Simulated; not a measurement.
**Angle-resolved view of the (100) face of fcc Rh (6-atom slab)**

How far below the vacuum do the levels of the (100) face of fcc Rh (6-atom slab) lie, and where along the normal do they sit?

Program: an electronic-structure code. Level of theory: DFT, LDA, plane-wave PAW, default files, scalar-relativistic, in the first sound run; inputs show where later runs differ. Results are calculated unless marked as measured.

The database entry behind the starting cell differs from later determinations by our own check (an axis about 0.2 % short against later determinations), so it need not match the best structure at ambient conditions.

### Step 1. Starting point

The structure is cubic, space group Fm-3m (No. 225). The conventional cell has a = 3.796 Å, b = 3.796 Å, c = 3.796 Å, α = 90.00°, β = 90.00°, γ = 90.00°. Rh has 12 Rh at 2.68 Å nearest.

### Step 2. The crystal that the slab is cut from

The crystal itself, as given and without relaxation, is the reference for what the surface changes.

The input, input.yaml:

```yaml
crystal:
  lattice:
    - [0.0, 1.89785, 1.89785]
    - [1.89785, 0.0, 1.89785]
    - [1.89785, 1.89785, 0.0]
  atoms:
    - { symbol: Rh, position: [0.0, 0.0, 0.0] }
kpoints:
  mp_grid: { grid: [18, 18, 18] }
scf:
  occupations: { method: fermi_dirac, width: 0.05 }
  n_extra_bands: 12
hamiltonian:
  xc: lda
  pseudopotentials: { kind: paw }
output:
  forces: true
  stress: true
  efg: { contact_densities: true }
  dos:
    projected: true
    de: 0.05
    e_range: [-30, 12]
    nscf_kmesh: { grid: [24, 24, 24] }
```

Command:

```sh
$ dft run input.yaml --threads 4 --pin off --max-ram 12288MiB --backend cpu --events-out ev --progress --plain --runs-dir out
```

Numbers of over 12 decimals in the logs are rounded to 6 here.

The log of the run:

```text
scf.n_extra_bands = 12 over 9 filled bands (N_el = 17.0): the run solves 21 bands
Rh: output.efg is read without spin–orbit coupling, which moves field gradients at and beside such atoms by some per cent and up to a factor of two; PAW files take it under magnetization.noncollinear and magnetization.spin_orbit
Engine: dft, aarch64-unknown-linux-gnu
Pseudopotentials: kind: paw
Pseudopotential: Rh, paw, valence charge 17, recommended cutoff 420 eV (normal), Rh.paw
Functional definition: SPW92
  exchange = slater_x
  correlation = pw_c
Crystal: 1 atoms, lattice volume = 13.671 Å³
Basis set: ecut = 420 eV, 283 PW (Γ)
Bands: 21, of which v1, the nominal top of the filled ones, is band 9 counted from 1 (8 counted from 0)
Symmetry: 48 space group operations
Space group: Fm-3m (ITA 225), of the structure as read, at distance tolerance 2.4e-5 Å
k-points: 195 of 5832
Non-local potential: Rh, projectors of the file, l = 0: 3, l = 1: 2, l = 2: 2, l = 3: 1
PAW form: soft (Blöchl's): semilocal exchange-correlation on the pseudo side does not see the compensation charge
PAW frozen core: Rh, regenerated for the run's functional, and the local potential with it (the file was generated under x = pbe(κ = 0.804, μ = 0.219515), c = pbe(β = 0.066725))
PAW one-centre angular grid: Rh, 590 points (default); XC on 64 Gauss nodes
Initial density: superposition of atomic densities (neutral atoms: chi_scale 0, normalization atom), corrected by the library's trained network
Initial wavefunctions: pseudopotential atomic-orbital guess
Functional: x = slater, c = lda
SCF iter   1: F=—  HF=-6278.643487 eV  |F-HF|=—  |Δ(HF+E_count)|=         —  Δρ=1.08e-2  dr2=9.38e-3  ethr=1.77e-3  ⟨swp⟩=5.1  Hψ=19726  notcnv=0  defer=679
preconditioner: auto → none  [metal: Δε(μ)=0.008 eV  Ē_g=28.024 eV  σ=0.050 eV  W_gap=0.04  n_scr=0 (ndim 8)  ℏωp=30.1 eV  f_vac=0.000  D(μ)=1.31/eV (n_scr^D=14)]
SCF iter   2: F=—  HF=-6278.640606 eV  |F-HF|=—  |Δ(HF+E_count)|=   2.88e-3  Δρ=4.80e-3  dr2=1.13e-3  ethr=5.51e-5  ⟨swp⟩=2.2  Hψ=6829  notcnv=0  defer=1259
SCF iter   3: F=—  HF=-6278.640318 eV  |F-HF|=—  |Δ(HF+E_count)|=   2.88e-4  Δρ=2.37e-3  dr2=1.38e-4  ethr=6.67e-6  ⟨swp⟩=2.7  Hψ=4433  notcnv=0  defer=1259
SCF iter   4: F=—  HF=-6278.640289 eV  |F-HF|=—  |Δ(HF+E_count)|=   2.88e-5  Δρ=1.55e-4  dr2=8.98e-7  ethr=8.13e-7  ⟨swp⟩=1.9  Hψ=3017  notcnv=0  defer=1259
SCF iter   5: F=—  HF=-6278.640291 eV  |F-HF|=—  |Δ(HF+E_count)|=   1.95e-6  Δρ=5.70e-5  dr2=2.08e-7  ethr=5.28e-9  ⟨swp⟩=2.4  Hψ=3768  notcnv=0  defer=1259
SCF iter   6: F=-6278.640291 eV  HF=-6278.640291 eV  |F-HF|=5.06e-9  |Δ(HF+E_count)|=   7.20e-8  Δρ=9.57e-6  dr2=7.20e-9  ethr=5.88e-10  ⟨swp⟩=9.5  Hψ=18984  notcnv=0
SCF 1 converged in 6 iterations: F = -6278.640291 eV  dr2 = 7.20e-9
  greatest PAW one-centre occupation: 1.000 electrons in one spin orbital (limit 2), on the Rh atom at site 0 (counted from 0), in its partial waves of l = 0
NSCF: frozen V_eff on 413 k-points
SCF converged after 6 iterations
Free energy (F): -6278.640291 eV
Harris-Foulkes:  -6278.640291 eV  (|F-HF|=5.06e-9)
Internal energy: -6278.629471 eV  (E = F + TS)
E sigma→0 (E₀):  -6278.634881 eV
Entropy (-TS):   -0.010820 eV (-10.820 meV/atom)
Fermi energy:    22.234056 eV
--- Per-component energies (eV) ---
  E_band       = -87.789450
  E_kinetic    = 573.452349
  E_local      = -1560.873680  (includes V_loc(G=0)·N_el)
  E_nonlocal   = 360.153413
  E_hartree    = 545.842037
  E_xc         = -220.709910
  E_vxc        = -278.281894  (∫ρ·V_xc dr)
  E_paw        = -3463.760698  (= ΣΔE_a)
  E_vpaw       = -273.928111  (= ΣTr[D̂ρ^β])
  E_aug_tail   = 0.000736  (compensation charges beyond the density's cutoff)
  E_ewald      = -2513.356200
  E_core_change = 0.622482  (= ΣΔE_core)
  E_smearing   = -0.010820  (= −TS)
  E_closure    = -0.000000  (closes the sum)
  Σ components = -6278.640291   (vs F -6278.640291, Δ=0.00e0)
--- Forces (eV/Å), atoms counted from 1 ---
  atom   1  Rh     0.00000000    -0.00000000    -0.00000000
  max |Σ_I F_I| component: 3.45e-31 eV/Å
--- Stress (GPa, compression-positive) ---
       -9.705724       0.000000       0.000000
        0.000000      -9.705724      -0.000000
       -0.000000       0.000000      -9.705724
  P = ⅓ Tr σ = -9.7057 GPa (-97.057 kbar)
--- PAW observables at the nuclei: V_zz in 10²¹ V/m², potentials from the cell's mean, atoms counted from 1 ---
  atom   1  Rh V_zz =    -0.000000   η = 0.0000   by run symmetry: forbidden
            electrostatic potential = -7029.838436 V   contact ρ = 786618.172001 e/Å³
--- Band table (eV; the first three rows and the last of 195) ---
  k-point 0: bands = [... 5 lower, 19.0902, 19.0902, 19.0902, 21.2313, 21.2313, 38.0108, 43.3167, 43.3167, ... 8 higher]
  k-point 1: bands = [... 5 lower, 19.0342, 19.1400, 19.1400, 21.2032, 21.2032, 38.1925, 42.6747, 43.5012, ... 8 higher]
  k-point 2: bands = [... 5 lower, 18.8942, 19.2702, 19.2702, 21.1427, 21.1427, 38.6804, 41.2983, 44.0322, ... 8 higher]
  k-point 194: bands = [... 5 lower, 17.9203, 18.8508, 21.0805, 23.2317, 31.0658, 32.5433, 33.3754, 34.9648, ... 8 higher]
```

Wall time 3.1 s (4 threads of Arm Neoverse V1, shared host); peak memory 0.26 GiB; 8.7 s of CPU time.

Reading the cycles: dr2 is the Hartree energy of the density residual (eV), the measure of convergence; HF is the Harris–Foulkes estimate of the energy, which meets the free energy F at convergence.

This step gave:

```
free energy                                    : -6278.6403 eV
energy at zero smearing                        : -6278.6349 eV
smearing term TS                               : 0.01082 eV
Fermi energy                                   : 22.23 eV
symmetry operations                            : 48
pressure                                       : -9.706 GPa
zero of energy                                 : Fermi level
share of occupied states in no projected shell : 0.012 of the occupied states in the window
DOS at the Fermi level                         : 1.284 states/eV/cell
```

This run's widths, added to any smearing of the DOS itself: Gaussian 0.35 eV, Lorentzian 0.1 eV plus 0.03 an eV of depth. Table of intensity by binding energy, zero at the Fermi level; values in % of the maximum within 13 eV:

| binding energy (eV) | 21.2 eV | 100 eV | 250 eV | 1486.7 eV | 5414.7 eV |
| --- | --- | --- | --- | --- | --- |
| -1.0 | 1.30 | 1.31 | 1.30 | 1.31 | 1.32 |
| -0.5 | 2.79 | 2.78 | 2.79 | 2.79 | 2.78 |
| 0.0 | 31.4 | 31.1 | 31.4 | 31.3 | 30.8 |
| 0.5 | 58.3 | 57.7 | 58.2 | 58.1 | 57.4 |
| 1.0 | 67.9 | 67.2 | 67.8 | 67.8 | 66.9 |
| 1.5 | 70.0 | 69.6 | 70.0 | 69.9 | 69.4 |
| 2.0 | 62.9 | 63.3 | 62.9 | 63.0 | 63.6 |
| 2.5 | 81.1 | 81.5 | 81.2 | 81.2 | 81.8 |
| 3.0 | 90.9 | 91.3 | 91.0 | 91.0 | 91.5 |
| 3.5 | 68.3 | 68.7 | 68.4 | 68.4 | 68.9 |
| 4.0 | 63.3 | 63.0 | 63.3 | 63.2 | 62.9 |
| 4.5 | 60.3 | 60.5 | 60.3 | 60.3 | 60.6 |
| 5.0 | 70.7 | 73.6 | 71.2 | 71.4 | 75.2 |
| 5.5 | 69.6 | 77.6 | 70.9 | 71.6 | 82.3 |
| 6.0 | 35.0 | 42.8 | 36.2 | 36.9 | 47.4 |
| 6.5 | 8.37 | 13.4 | 9.13 | 9.57 | 16.4 |
| 7.0 | 2.90 | 6.37 | 3.43 | 3.73 | 8.47 |
| 7.5 | 1.62 | 3.86 | 1.96 | 2.15 | 5.21 |
| 8.0 | 1.06 | 2.01 | 1.21 | 1.29 | 2.58 |
| 8.5 | 0.766 | 1.02 | 0.805 | 0.827 | 1.17 |
| 9.0 | 0.589 | 0.715 | 0.608 | 0.619 | 0.791 |
| 9.5 | 0.470 | 0.551 | 0.482 | 0.489 | 0.600 |

Maxima picked by a test of local sharpness, so broad peaks and shoulders can be missing; peaks within 0.45 eV of a curve's cut are left out. Valence peaks, by row:

| photon energy (eV) | binding energy (eV) | height (% of the maximum within 13 eV) | main shell | its share (%) |
| --- | --- | --- | --- | --- |
| 21.2 | 5.25 | 75.41 | Rh 4d | 99.72 |
| 21.2 | 2.8 | 100 | Rh 4d | 99.76 |
| 21.2 | 1.3 | 73.08 | Rh 4d | 99.76 |
| 100 | 5.35 | 81.55 | Rh 4d | 87.6 |
| 100 | 2.8 | 100 | Rh 4d | 95.5 |
| 100 | 1.3 | 72.42 | Rh 4d | 96.37 |
| 250 | 5.3 | 76.36 | Rh 4d | 97.9 |
| 250 | 2.8 | 100 | Rh 4d | 99.22 |
| 250 | 1.3 | 72.97 | Rh 4d | 99.36 |
| 1487 | 5.3 | 76.87 | Rh 4d | 96.81 |
| 1487 | 2.8 | 100 | Rh 4d | 98.77 |
| 1487 | 1.3 | 72.92 | Rh 4d | 98.99 |
| 5415 | 5.35 | 85.47 | Rh 4d | 81.03 |
| 5415 | 2.8 | 100 | Rh 4d | 92.58 |
| 5415 | 1.3 | 72.04 | Rh 4d | 93.91 |

The spectra weight each projected shell by its atomic cross section (Dirac–Hartree–Slater) and angular factor, for linear light with the analyser at 0° from the polarisation. Broadening, on top of any smearing of the DOS itself: a Gaussian of 0.35 eV and a Lorentzian of 0.1 eV plus 0.03 times the binding energy (full widths), Fermi edge at 20 K. Curves are cut 10 eV under the photon energy, above any shell that the free atom's threshold puts out of reach, or at the lower edge of the window: 9.6 eV at 21.2 eV, 9.6 eV at 100 eV, 9.6 eV at 250 eV, 9.6 eV at 1486.7 eV and 9.6 eV at 5414.7 eV. Dipole terms alone, which is rough above 3 keV; no background, satellites or final-state effects.

Share of each shell in the spectrum's area (%), by photon energy:

| shell | 21.2 eV | 100 eV | 250 eV | 1486.7 eV | 5414.7 eV |
| --- | --- | --- | --- | --- | --- |
| Rh 5s | 0.1 | 7.7 | 1.3 | 2.0 | 12.1 |
| Rh 4d | 99.7 | 92.2 | 98.6 | 97.9 | 87.6 |

Cross sections used, in Mb an electron:

| shell | 21.2 eV | 100 eV | 250 eV | 1486.7 eV | 5414.7 eV |
| --- | --- | --- | --- | --- | --- |
| Rh 5s | 0.015 | 0.015 | 0.0046 | 2.5e-4 | 2.2e-5 |
| Rh 4d | 3.0 | 0.025 | 0.053 | 0.0015 | 2.4e-5 |

At this lattice the functional leaves a pressure of -9.7 GPa, which narrows the bands against the functional's own equilibrium. At the Fermi level the DOS is 1.28 states/eV a cell, and on the broadened curves Rh 4d holds 96 % of the total there.

### Step 3. Relaxing the atoms

System of this step: Rh. The cell holds 6 atoms: 6 Rh. Its edges and angles: a = 2.684 Å, b = 3.796 Å, c = 22.489 Å, α = 90.0°, β = 90.0°, γ = 135.0°. It derives from Rh. How the cell was made: stoichiometric; both faces alike. Regions: L1, 1 atom (1 Rh); L2, 1 atom (1 Rh); L3, 1 atom (1 Rh); mid, 1 atom (1 Rh); rest, 2 atoms (2 Rh). Vacuum lies along c.

The cut or typed positions aren't at rest, and spectra shift with geometry, so the relaxation comes first. 2 atoms are held to stand for the bulk.

The input, input.yaml:

```yaml
crystal:
  lattice:
    - [2.6839652093, 0.0, 0.0]
    - [-2.6839652093, 2.6839652093, 0.0]
    - [0.0, 0.0, 22.48925]
  atoms:
    - { symbol: Rh, position: [1.0, 1.0, 0.71097302] }
    - { symbol: Rh, position: [1.0, 0.5, 0.626583812] }
    - { symbol: Rh, position: [1.0, 1.0, 0.542194604] }
    - { symbol: Rh, position: [1.0, 0.5, 0.457805396] }
    - { symbol: Rh, position: [1.0, 1.0, 0.373416188] }
    - { symbol: Rh, position: [1.0, 0.5, 0.28902698] }
kpoints:
  mp_grid: { grid: [16, 16, 1] }
scf:
  occupations: { method: fermi_dirac, width: 0.05 }
  n_extra_bands: 8
hamiltonian:
  xc: lda
  pseudopotentials: { kind: paw }
output:
  forces: true
  write_potential: true
  volumetric_format: []
relax:
  f_tol: 0.03
  max_steps: 45
  constraints: [{ sites: [2, 3] }]
```

The log of the run:

```text
[...]
Crystal: 6 atoms, lattice volume = 162.005 Å³
Basis set: ecut = 420 eV, 3183 PW (Γ)
Bands: 59, of which v1, the nominal top of the filled ones, is band 51 counted from 1 (50 counted from 0)
Symmetry: 16 space group operations
[...]
k-points: 45 of 256
[...]
SCF iter   1: F=—  HF=-37669.043056 eV  |F-HF|=—  |Δ(HF+E_count)|=         —  Δρ=1.05e-2  dr2=4.33e-1  ethr=1.77e-3  ⟨swp⟩=8.8  Hψ=11988  notcnv=0  defer=5
[...]
SCF iter   6: F=-37668.999481 eV  HF=-37668.999493 eV  |F-HF|=1.16e-5  |Δ(HF+E_count)|=   2.35e-6  Δρ=7.24e-5  dr2=1.55e-5  ethr=2.21e-8  ⟨swp⟩=13.7  Hψ=27596  notcnv=0
SCF 1 converged in 6 iterations: F = -37668.999481 eV  dr2 = 1.55e-5
  Residual-converged pass: ⟨swp⟩=1.1  Hψ=2838  notcnv=0  max |occ|·‖R‖ = 7.1e-9 eV (tolerance 1.0e-8 eV)  dr2=1.55e-5  dr2_onsite=7.83e-7  max |Δocc| = 1.6e-10
[...]
relax step   1: F+E_penalty+E_count = -37668.99948145 eV  Δ(F+E_penalty+E_count) = +0.000e0 eV  max|allowed force component| = 1.101e0 eV/Å  Δτ_max = 0.0000 Å  (6 SCF iters, dr2 threshold 2.25e-5 eV, accepted)
[...]
SCF iter   1: F=—  HF=-37669.296279 eV  |F-HF|=—  |Δ(HF+E_count)|=         —  Δρ=2.62e-2  dr2=5.02e0  ethr=3.10e-3  ⟨swp⟩=6.3  Hψ=7321  notcnv=0  defer=4
[...]
SCF iter   6: F=-37669.165411 eV  HF=-37669.165424 eV  |F-HF|=1.34e-5  |Δ(HF+E_count)|=   2.26e-5  Δρ=8.69e-5  dr2=2.88e-5  ethr=7.43e-8  ⟨swp⟩=12.2  Hψ=28150  notcnv=0
SCF 2 converged in 6 iterations: F = -37669.165411 eV  dr2 = 2.88e-5
[...]
relax step   2: F+E_penalty+E_count = -37669.16541105 eV  Δ(F+E_penalty+E_count) = -1.659e-1 eV  max|allowed force component| = 3.117e-1 eV/Å  Δτ_max = 0.1970 Å  (6 SCF iters, dr2 threshold 7.57e-5 eV, accepted)
SCF iter   1: F=—  HF=-37669.176278 eV  |F-HF|=—  |Δ(HF+E_count)|=         —  Δρ=3.23e-3  dr2=6.57e-2  ethr=8.71e-4  ⟨swp⟩=3.3  Hψ=4275  notcnv=0  defer=15
[...]
SCF iter   5: F=-37669.174644 eV  HF=-37669.174643 eV  |F-HF|=3.70e-7  |Δ(HF+E_count)|=   6.92e-6  Δρ=4.13e-5  dr2=3.09e-6  ethr=5.95e-9  ⟨swp⟩=13.5  Hψ=25986  notcnv=0
SCF 3 converged in 5 iterations: F = -37669.174644 eV  dr2 = 3.09e-6
[...]
relax step   3: F+E_penalty+E_count = -37669.17464353 eV  Δ(F+E_penalty+E_count) = -9.232e-3 eV  max|allowed force component| = 1.312e-2 eV/Å  Δτ_max = 0.0266 Å  (5 SCF iters, dr2 threshold 6.07e-6 eV, accepted)
iter 1 solved again at ethr=3.03e-9 eV; its pass at ethr=3.10e-3 eV (dr2=3.09e-6 eV) is discarded
[...]
SCF iter   4: F=-37669.174646 eV  HF=-37669.174646 eV  |F-HF|=1.22e-8  |Δ(HF+E_count)|=   1.99e-7  Δρ=2.96e-6  dr2=2.00e-8  ethr=9.80e-11  ⟨swp⟩=11.0  Hψ=21369  notcnv=0
SCF 4 converged in 4 iterations: F = -37669.174646 eV  dr2 = 2.00e-8
relax step   4: F+E_penalty+E_count = -37669.17464553 eV  Δ(F+E_penalty+E_count) = -2.005e-6 eV  max|allowed force component| = 1.312e-2 eV/Å  Δτ_max = 0.0000 Å  (4 SCF iters, accepted)
NSCF: frozen V_eff on 45 k-points
the band table was solved once a step of the walk had ended and its energy, with any forces and stress, was formed, with the checks that follow a solve (11339 applications of the Hamiltonian). They found nothing against the state; the energy, forces and stress were not computed again (output.eigenvalues in the input reference)
WARN: The output density's exchange-correlation potential varies sharply where the density is thin. Do not read a vacuum level from v_tot or v_xc, or from such a field of the output density. On a cell that repeats whose density bears no net charge and no dipole along the vacuum's axis use v_es (v_loc + v_h of the components); under efield.dipole_correction with no amplitude use v_es + v_field, which holds any externa [...]
SCF converged after 4 iterations
Free energy (F): -37669.174646 eV
[...]
Internal energy: -37669.107765 eV  (E = F + TS)
E sigma→0 (E₀):  -37669.141205 eV
Entropy (-TS):   -0.066881 eV (-11.147 meV/atom)
Fermi energy:    8.584087 eV
[...]
--- Forces (eV/Å), atoms counted from 1 ---
  atom   1  Rh    -0.00000000     0.00000000     0.00489658
  atom   2  Rh    -0.00000000     0.00000000    -0.01311509
  atom   3  Rh    -0.00000000    -0.00000000    -0.18934790
  atom   4  Rh    -0.00000000    -0.00000000     0.18934790
  atom   5  Rh    -0.00000000     0.00000000     0.01311509
  atom   6  Rh    -0.00000000    -0.00000000    -0.00489658
  max |Σ_I F_I| component: 7.81e-18 eV/Å
--- Band table (eV; the first three rows and the last of 45) ---
  k-point 0: bands = [... 47 lower, 7.6404, 7.9106, 7.9106, 8.1960, 8.7087, 8.7195, 8.9259, 8.9259, ... 4 higher]
  k-point 1: bands = [... 47 lower, 7.6335, 7.6600, 7.7431, 8.3480, 8.4987, 8.6072, 8.9117, 9.0542, ... 4 higher]
  k-point 2: bands = [... 47 lower, 7.6143, 7.6545, 7.6640, 8.2519, 8.2524, 8.4162, 8.4266, 8.9350, ... 4 higher]
  k-point 44: bands = [... 47 lower, 9.0416, 9.4045, 9.4045, 9.5666, 9.5666, 10.0173, 10.0173, 12.5418, ... 4 higher]
--- Relaxed structure (4 steps of the walk, 4 accepted, 0 SCFs on fresh bases) ---
  F+E_penalty+E_count = -37669.17464553 eV   max|allowed force component| = 1.312e-2 eV/Å
  atoms:
    - { symbol: Rh, position: [1.0, 1.0, 0.703394] }
    - { symbol: Rh, position: [1.0, 0.5, 0.624733] }
    - { symbol: Rh, position: [1.0, 1.0, 0.542195] }
    - { symbol: Rh, position: [1.0, 0.5, 0.457805396] }
    - { symbol: Rh, position: [1.0, 1.0, 0.375267] }
    - { symbol: Rh, position: [1.0, 0.5, 0.296606] }
```

The job ended after 20 s (4 threads; peak memory 0.61 GiB).

Relaxation path:

| step | energy less that of the first step (eV) | largest force component (eV/Å) |
| --- | --- | --- |
| 1 | 0.0000 | 1.1008 |
| 2 | -0.1659 | 0.3117 |
| 3 | -0.1752 | 0.0131 |
| 4 | -0.1752 | 0.0131 |

Forces are held to the 16 operations that the run works with; a distortion that breaks them can't arise in this run.

The atoms that moved most (Å):

| atom | dx | dy | dz | length |
| --- | --- | --- | --- | --- |
| Rh6 | 0.000 | 0.000 | 0.170 | 0.170 |
| Rh1 | 0.000 | 0.000 | -0.170 | 0.170 |
| Rh5 | 0.000 | 0.000 | 0.042 | 0.042 |
| Rh2 | 0.000 | 0.000 | -0.042 | 0.042 |

The relaxed structure:

```xyz
6
Lattice="2.6840 0.0000 0.0000 -2.6840 2.6840 0.0000 0.0000 0.0000 22.4892" Properties=species:S:1:pos:R:3
Rh    0.0000    2.6840   15.8188
Rh    1.3420    1.3420   14.0498
Rh    0.0000    2.6840   12.1935
Rh    1.3420    1.3420   10.2957
Rh    0.0000    2.6840    8.4395
Rh    1.3420    1.3420    6.6705
```

Numbers from this step:

| Item | Value |
| --- | --- |
| free energy | -37669.1746 eV |
| energy at zero smearing | -37669.1412 eV |
| smearing term TS | 0.06688 eV |
| Fermi energy | 8.584 eV |
| symmetry operations | 16 |
| work function, upper face | 5.468 eV |
| work function, lower face | 5.468 eV |

The relaxation ends 29 meV an atom lower, with a largest force component of 0.013 eV/Å on the free atoms.

(Part 1 of 3 ends here.)

[Logs are printed without paths, hosts, clocks, repeated set-up lines and the standing remarks that a program may print on its own settings, such as how far it seeks lower states.]

[Hosts, paths, dates, database ids (printed as entryN), source tags and the programs' standing remarks are cut or masked in the printed files.]

[Maps of the electrostatic potential energy from the program leave out the sawtooth potential of an applied field or a dipole correction, so their vacuum need not be flat; work functions include it.]
